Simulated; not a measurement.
# O_i (6-fold void) in SiO2 (P3_221), charge 0, part 2 of 3

One charge state (0) of a self-interstitial in SiO2 (P3_221), run in a cell of 72 host atoms with 1 O put in.

Plane-wave PAW DFT, PBEsol, HSE06 and PBE0; relaxation and single points of a defect supercell.

So far. Step 2 (Relaxing the atoms, PBEsol): Among the atoms that came to bonding distance: Si11–O73 1.65 Å (from 2.74); O17–O73 1.47 Å (from 2.19).

### 3. Relaxing the atoms, HSE06

Level of this step: plane-wave PAW DFT, HSE06; relaxation of all atoms of a supercell; PAW set soft_1.

A change of functional changes the forces, most of all where a carrier localises, so the structure is relaxed again under HSE06.

The sampling is now the zone centre alone.

q0.hrelax/input.yaml

```yaml
crystal:
  checkpoint: "../q0.relax.run"
  host: checkpoint
basis:
  ecutwfc: 420
  xc_grid: 2
hamiltonian:
  xc: hse06
  pseudopotentials: { kind: paw, paw: { folder: soft_1 } }
kpoints:
  mp_grid: { grid: [1, 1, 1] }
scf:
  occupations: { method: fixed }
  max_iter: 80
output:
  forces: true
  charged_corrections:
    epsilon: [2.49, 2.49, 2.52]
    static_epsilon: [4.63, 4.63, 4.85]
    defect_position: [0.463281, 0.173531, 0.405135]
relax:
  f_tol: 0.03
  max_steps: 40
  escape_saddle: false
checkpoint:
  read: "../q0.relax.run"
  write: "../q0.hrelax.run"
  compress: false
  write_wavefunctions: true
  write_every: 100000
```

On the command line:

```
dft run input.yaml --threads 8 --pin off --max-ram 18841MiB --backend cpu --events-out ev --progress --plain --runs-dir out
```

Numbers of over 12 decimals in the logs are rounded to 6 here.

Output:

```text
[...]
Warning: checkpoint.read: hamiltonian.xc differs: saved pbesol, current hse06; the SCF iterates under this deck's functional from the saved state
crystal.checkpoint: the structure is that of <dir>, a `relax` run, at its step 25: its result, under pbesol at a charge of 0 e; 73 atoms read, 0 with a starting moment; this deck's functional is hse06; crystal.structure_sha256 for this input is
exact exchange: scf.exx.singularity resolves to wigner_seitz, which cuts the screened interaction at the faces of the exchange supercell's Wigner-Seitz cell, so that each pair interacts once, at the shortest of its separations (the periodic images that this [...]
[...]
davidson cushion auto → on  (no smearing: the cushion is to keep the highest requested band from converging to the state above it; pin scf.eigensolver.cushion to override)
Crystal: 73 atoms, lattice volume = 923.038 Å³
Basis set: ecut = 420 eV, 18049 PW (Γ), exchange–correlation on 144×144×150 points (8 copies of the dense FFT grid, shifted against one another)
Bands: 268, of which v1, the nominal top of the filled ones, is band 195 counted from 1 (194 counted from 0)
Symmetry: 1 space group operations
[...]
k-points: 1
[...]
iter 1 solved again at ethr=2.52e-4 eV; its pass at ethr=1.00e-1 eV (dr2=9.83e-1 eV) is discarded
[...]
SCF iter   3: F=—  HF=-43140.648350 eV  |F-HF|=—  |Δ(HF+E_count)|=   3.72e-2  Δρ=5.04e-4  dr2=1.02e-3  ethr=2.92e-7  ⟨swp⟩=5.0  Hψ=1564  notcnv=0
eigensolver tolerance schedule: the retry pair's looser diagonalisation over-reported the residual by 0.12 of it (diagonalisation noise at 0.12 of the residual, at the tolerance the schedule requests for it); [...]
SCF iter   4: F=—  HF=-43140.648567 eV  |F-HF|=—  |Δ(HF+E_count)|=   2.16e-4  Δρ=2.48e-4  dr2=5.23e-4  ethr=2.62e-7  ⟨swp⟩=4.0  Hψ=758  notcnv=0
[...]
SCF iter   9: F=-43140.647734 eV  HF=-43140.647734 eV  |F-HF|=9.71e-9  |Δ(HF+E_count)|=   2.91e-8  Δρ=2.01e-6  dr2=1.77e-8  ethr=5.41e-11  ⟨swp⟩=4.0  Hψ=841  notcnv=0
SCF 1 converged in 9 iterations: F = -43140.647734 eV  dr2 = 1.77e-8
[...]
Exchange kernel: α = 0.2500, screened, ω = 0.2079 Å⁻¹, Wigner–Seitz truncation, v(0) = 894.8054 eV·Å³, q-mesh 1×1×1, nearest image of the exchange supercell L = 9.90 Å, pair-density grid 45×45×54, without the augmentation charges, whose exchange is taken in [...]
Frozen-core exchange: fock
[...]
SCF iter   6: F=-43148.388466 eV  HF=-43148.388480 eV  |F-HF|=1.38e-5  |Δ(HF+E_count)|=   7.89e-5  Δρ=4.67e-5  dr2=2.29e-5  ethr=4.89e-8  ⟨swp⟩=4.0  Hψ=797  notcnv=0
SCF 2 stopped early in 6 iterations: F = -43148.388466 eV  dr2 = 2.29e-5
  Residual-converged pass: ⟨swp⟩=4.0  Hψ=852  notcnv=0  max |occ|·‖R‖ = 4.8e-6 eV (tolerance 6.7e-6 eV)  dr2=2.31e-5  dr2_onsite=9.44e-7  max |Δocc| = 0.0e0
hybrid outer 1: dexx = +1.389e-1 eV, tail = 1.81e-4 eV
SCF iter   1: F=—  HF=-43148.387354 eV  |F-HF|=—  |Δ(HF+E_count)|=         —  Δρ=4.69e-5  dr2=1.26e-5  ethr=2.32e-7  ⟨swp⟩=7.0  Hψ=703  notcnv=0
[...]
SCF iter   5: F=-43148.387355 eV  HF=-43148.387355 eV  |F-HF|=3.22e-9  |Δ(HF+E_count)|=   1.42e-8  Δρ=1.25e-6  dr2=9.35e-9  ethr=2.17e-11  ⟨swp⟩=4.0  Hψ=647  notcnv=0
SCF 3 converged in 5 iterations: F = -43148.387355 eV  dr2 = 9.35e-9
[...]
hybrid outer 2: dexx = +2.995e-6 eV, tail = 4.75e-8 eV, Δε = 9.26e-4 eV (about 1.56e-5 eV left of the loop's levels), ΔF = 8.48e-3 eV/Å (tail 6.24e-4)
relax step   1: F+E_penalty+E_count = -43148.38735486 eV  Δ(F+E_penalty+E_count) = +0.000e0 eV  max|allowed force component| = 6.587e-1 eV/Å  Δτ_max = 0.0000 Å  (20 SCF iters, accepted)
[...]
relax step   2: F+E_penalty+E_count = -43148.46276406 eV  Δ(F+E_penalty+E_count) = -7.541e-2 eV  max|allowed force component| = 4.165e-1 eV/Å  Δτ_max = 0.0147 Å  (8 SCF iters, dr2 threshold 2.71e-5 eV, accepted)
relax step   3: F+E_penalty+E_count = -43148.55916967 eV  Δ(F+E_penalty+E_count) = -9.641e-2 eV  max|allowed force component| = 3.187e-1 eV/Å  Δτ_max = 0.0396 Å  (10 SCF iters, dr2 threshold 1.08e-5 eV, accepted)
relax step   4: F+E_penalty+E_count = -43148.59064828 eV  Δ(F+E_penalty+E_count) = -3.148e-2 eV  max|allowed force component| = 1.429e-1 eV/Å  Δτ_max = 0.0283 Å  (10 SCF iters, dr2 threshold 4.06e-5 eV, accepted)
relax step   5: F+E_penalty+E_count = -43148.59078904 eV  Δ(F+E_penalty+E_count) = -1.408e-4 eV  max|allowed force component| = 1.469e-1 eV/Å  Δτ_max = 0.0202 Å  (10 SCF iters, dr2 threshold 4.11e-6 eV, accepted)
relax step   6: F+E_penalty+E_count = -43148.59143084 eV  Δ(F+E_penalty+E_count) = -6.418e-4 eV  max|allowed force component| = 7.818e-3 eV/Å  Δτ_max = 0.0106 Å  (8 SCF iters, dr2 threshold 4.34e-6 eV, accepted)
[...]
relax step   7: F+E_penalty+E_count = -43148.59143099 eV  Δ(F+E_penalty+E_count) = -1.479e-7 eV  max|allowed force component| = 6.268e-3 eV/Å  Δτ_max = 0.0000 Å  (5 SCF iters, accepted)
hybrid SCF converged: 2 outer / 5 inner (+0 warm-up), last move |dexx| = 6.78e-10 eV, tail = 1.43e-8 eV
Stability not checked: this state was not tested for a lower state beside it, because the functional holds exact exchange (a hybrid, or Hartree-Fock), whose exchange loop this test does not read (fock_operator; see scf.lower_state_search)
Free energy (F): -43148.591431 eV
[...]
Internal energy: -43148.591431 eV  (E = F + TS)
E sigma→0 (E₀):  -43148.591431 eV
Fermi energy:    1.871268 eV
[...]
--- Forces (eV/Å), atoms counted from 1 ---
  atom   1  Si    -0.00036890     0.00070686    -0.00184862
  atom   2  Si    -0.00055488    -0.00066210    -0.00171161
  atom   3  Si     0.00160428    -0.00263098    -0.00379965
  [... 3 atoms left out ...]
  atom   7  O     -0.00099848    -0.00075013     0.00015865
  [... 1 atom left out ...]
  atom   9  O     -0.00081177    -0.00090082     0.00175704
  [... 1 atom left out ...]
  atom  11  Si    -0.00378272     0.00091986     0.00130776
  [... 11 atoms left out ...]
  atom  23  O     -0.00137003    -0.00045649    -0.00106642
  [... 13 atoms left out ...]
  atom  37  Si     0.00063745     0.00282564    -0.00273657
  [... 2 atoms left out ...]
  atom  40  O      0.00014192    -0.00056742    -0.00076980
  [... 2 atoms left out ...]
  atom  43  O     -0.00060208     0.00081845     0.00193555
  [... 7 atoms left out ...]
  atom  51  O      0.00158774     0.00018921    -0.00266270
  [... 21 atoms left out ...]
  atom  73  O      0.00203019     0.00439827     0.00626225
  max |Σ_I F_I| component: 6.88e-4 eV/Å
--- Band table (eV) ---
[...]
guard bands above this table: 25 of the run's 268 bands. The solve was not asked for them (output.publish_guard_bands: true or output.eigenvalues: true publishes all)
--- Relaxed structure (7 steps of the walk, 7 accepted, 0 SCFs on fresh bases) ---
  F+E_penalty+E_count = -43148.59143099 eV   max|allowed force component| = 6.268e-3 eV/Å
  atoms:
    - { symbol: Si, position: [0.003940, 0.233653, 0.165071] }
    - { symbol: Si, position: [0.266405, 0.262625, -0.002763] }
    - { symbol: Si, position: [0.229912, -0.003183, 0.324791] }
    [... 3 atoms left out ...]
    - { symbol: O, position: [0.181941, 0.122872, 0.371705] }
    [... 1 atom left out ...]
    - { symbol: O, position: [0.368028, 0.072951, 0.223929] }
    [... 1 atom left out ...]
    - { symbol: Si, position: [0.245079, 0.253245, 0.477913] }
    [... 11 atoms left out ...]
    - { symbol: O, position: [0.283916, 0.927302, 0.436897] }
    [... 13 atoms left out ...]
    - { symbol: Si, position: [0.501346, 0.232424, 0.161756] }
    [... 2 atoms left out ...]
    - { symbol: O, position: [0.576461, 0.364891, 0.266015] }
    [... 2 atoms left out ...]
    - { symbol: O, position: [0.706006, 0.125823, 0.395845] }
    [... 7 atoms left out ...]
    - { symbol: O, position: [0.639234, 0.204028, 0.610435] }
    [... 21 atoms left out ...]
    - { symbol: O, position: [0.412405, 0.260780, 0.502641] }
```

Elapsed: 4.3 min, on 8 threads of Arm Neoverse V2, shared host; peak memory 2.3 GiB.

The steps of the relaxation:

| step | energy less that of the first step (eV) | largest force component (eV/Å) |
| --- | --- | --- |
| 1 | 0.0000 | 0.6587 |
| 2 | -0.0754 | 0.4165 |
| 3 | -0.1718 | 0.3187 |
| 4 | -0.2033 | 0.1429 |
| 5 | -0.2034 | 0.1469 |
| 6 | -0.2041 | 0.0078 |
| 7 | -0.2041 | 0.0063 |

The atoms that moved most (Å):

| atom | dx | dy | dz | length |
| --- | --- | --- | --- | --- |
| O45 | 0.016 | 0.041 | 0.039 | 0.059 |
| O4 | 0.019 | 0.038 | -0.040 | 0.058 |
| O27 | 0.015 | 0.038 | 0.036 | 0.054 |
| O58 | 0.025 | 0.034 | -0.033 | 0.054 |
| O69 | -0.037 | 0.001 | -0.037 | 0.053 |
| O71 | -0.037 | -0.010 | 0.034 | 0.051 |
| O24 | -0.035 | 0.005 | -0.034 | 0.049 |
| O35 | -0.037 | -0.007 | 0.030 | 0.048 |

The largest force component ends at 0.0063 eV/Å, within the tolerance of 0.03 eV/Å. The energy fell by 0.20 eV.

Neighbours of O73 at the end:

| atom | distance (Å) |
| --- | --- |
| O17 | 1.438 |
| Si11 | 1.642 |
| Si46 | 2.337 |
| O7 | 2.446 |
| O5 | 2.640 |
| O15 | 2.717 |
| O51 | 2.827 |
| O18 | 2.938 |
| O40 | 2.942 |
| O23 | 2.971 |

### 4. Single point on the relaxed structure

This run also reports how far each state near the gap is spread.

q0.hyb/input.yaml

```yaml
crystal:
  checkpoint: "../q0.hrelax.run"
  host: checkpoint
basis:
  ecutwfc: 420
  xc_grid: 2
hamiltonian:
  xc: hse06
  pseudopotentials: { kind: paw, paw: { folder: soft_1 } }
kpoints:
  mp_grid: { grid: [1, 1, 1] }
scf:
  occupations: { method: fixed }
  max_iter: 80
output:
  forces: true
  charged_corrections:
    epsilon: [2.49, 2.49, 2.52]
    static_epsilon: [4.63, 4.63, 4.85]
    defect_position: [0.463281, 0.173531, 0.405135]
  eigenvalues: true
  eigenstates: { localisation: true }
  populations: true
checkpoint:
  read: "../q0.hrelax.run"
  write: "../q0.hyb.run"
  compress: false
  write_wavefunctions: false
  write_every: 100000
```

Output:

```text
[...]
Crystal: 73 atoms, lattice volume = 923.038 Å³
Basis set: ecut = 420 eV, 18049 PW (Γ), exchange–correlation on 144×144×150 points (8 copies of the dense FFT grid, shifted against one another)
Bands: 268, of which v1, the nominal top of the filled ones, is band 195 counted from 1 (194 counted from 0)
Symmetry: 1 space group operations
[...]
k-points: 1
[...]
Stability of the state it starts from, as read at its close in the unpolarized treatment: not read, because the functional holds exact exchange (a hybrid, or Hartree-Fock), whose exchange loop this test does not read (fock_operator)
[...]
Frozen-core exchange: fock
[...]
SCF iter   2: F=-43148.591431 eV  HF=-43148.591431 eV  |F-HF|=2.46e-9  |Δ(HF+E_count)|=  8.51e-10  Δρ=8.10e-7  dr2=3.37e-9  ethr=1.99e-12  ⟨swp⟩=4.0  Hψ=664  notcnv=0
SCF 1 converged in 2 iterations: F = -43148.591431 eV  dr2 = 3.37e-9
[...]
[... 13 atoms left out ...]
  atom  37  Si     0.00064018     0.00282110    -0.00274201
  [... 2 atoms left out ...]
  atom  40  O      0.00014930    -0.00056624    -0.00077211
  [... 2 atoms left out ...]
  atom  43  O     -0.00060652     0.00082018     0.00193859
  [... 7 atoms left out ...]
  atom  51  O      0.00159484     0.00018886    -0.00265978
  [... 21 atoms left out ...]
  atom  73  O      0.00196578     0.00445436     0.00630281
  max |Σ_I F_I| component: 6.80e-4 eV/Å
--- Band table (eV) ---
[...]
--- Löwdin populations: 73 sites ---
  site symbol       q [e]
     0     Si      2.2033
     1     Si      2.2012
     2     Si      2.2036
  [... 3 atoms left out ...]
     6      O      6.7800
  [... 1 atom left out ...]
     8      O      6.7865
  [... 1 atom left out ...]
    10     Si      2.1968
  [... 11 atoms left out ...]
    22      O      6.7834
  [... 13 atoms left out ...]
    36     Si      2.2015
  [... 2 atoms left out ...]
    39      O      6.7856
  [... 2 atoms left out ...]
    42      O      6.7873
  [... 7 atoms left out ...]
    50      O      6.7825
  [... 21 atoms left out ...]
    72      O      6.4143
  spilling = 0.013758 (of n_electrons = 390.000000)
[key lines of the parts left out:]
Free energy (F): -43148.591431 eV
Fermi energy:    1.871280 eV
```

The job ended after 37 s (8 threads; peak memory 2.2 GiB).

In the SCF lines HF is the Harris–Foulkes energy and dr2 the Hartree energy of the density residual, in eV; the loop may stop once dr2 is under the threshold and the program's other checks hold. Hψ counts applications of the Hamiltonian.

States next to the filling edge at the first k-point, on the run's own zero (eigenstates.tsv). The participation number counts the atoms that a state is spread over, of 73; bands count from 0.

| spin | band | energy (eV) | occupation | participation | largest share on | share |
| --- | --- | --- | --- | --- | --- | --- |
| both | 189 | 0.944 | 2.00 | 32.1 | O71 | 0.06 |
| both | 190 | 1.015 | 2.00 | 33.5 | O6 | 0.06 |
| both | 191 | 1.026 | 2.00 | 29.9 | O41 | 0.07 |
| both | 192 | 1.062 | 2.00 | 30.3 | O40 | 0.06 |
| both | 193 | 1.142 | 2.00 | 11.3 | O17 | 0.20 |
| both | 194 | 1.871 | 2.00 | 2.9 | O17 | 0.43 |
| both | 195 | 8.884 | 0.00 | 68.3 | O68 | 0.02 |
| both | 196 | 9.625 | 0.00 | 3.6 | O17 | 0.38 |
| both | 197 | 10.854 | 0.00 | 58.6 | O53 | 0.03 |
| both | 198 | 10.919 | 0.00 | 57.1 | O58 | 0.03 |
| both | 199 | 11.165 | 0.00 | 52.2 | O14 | 0.04 |

Under HSE06 at the zone centre alone, the highest filled state is spread over 3 of 73 atoms, and the lowest empty one, 7.01 eV above it, is spread over 68 of 73 atoms.

Löwdin populations of the atoms near the centre, and their excess over far atoms of the same element, which can also hold differences between inequivalent host sites (the log counts sites from 0):

| atom | distance from the centre (Å) | electrons | excess |
| --- | --- | --- | --- |
| O73 | 1.60 | 6.414 | -0.374 |
| O9 | 2.20 | 6.787 | -0.002 |
| O23 | 2.21 | 6.783 | -0.005 |
| O40 | 2.24 | 6.786 | -0.002 |
| Si3 | 2.26 | 2.204 | 0.002 |
| O7 | 2.60 | 6.780 | -0.008 |
| O43 | 2.67 | 6.787 | -0.001 |
| Si37 | 2.70 | 2.201 | 0.000 |

(Continued in part 3 of 3.)

[Logs are printed without paths, hosts, clocks, repeated set-up lines and the standing remarks that a program may print on its own settings, such as how far it seeks lower states.]

[Hosts, paths, dates, database ids (printed as entryN), source tags and the programs' standing remarks are cut or masked in the printed files.]

[A defect's name tells the site on which it was built; relaxed atoms can leave that site.]

[For some hosts the program warned that the k-mesh of the response run may be too coarse for force constants and the static dielectric constant; such warnings are not shown here.]
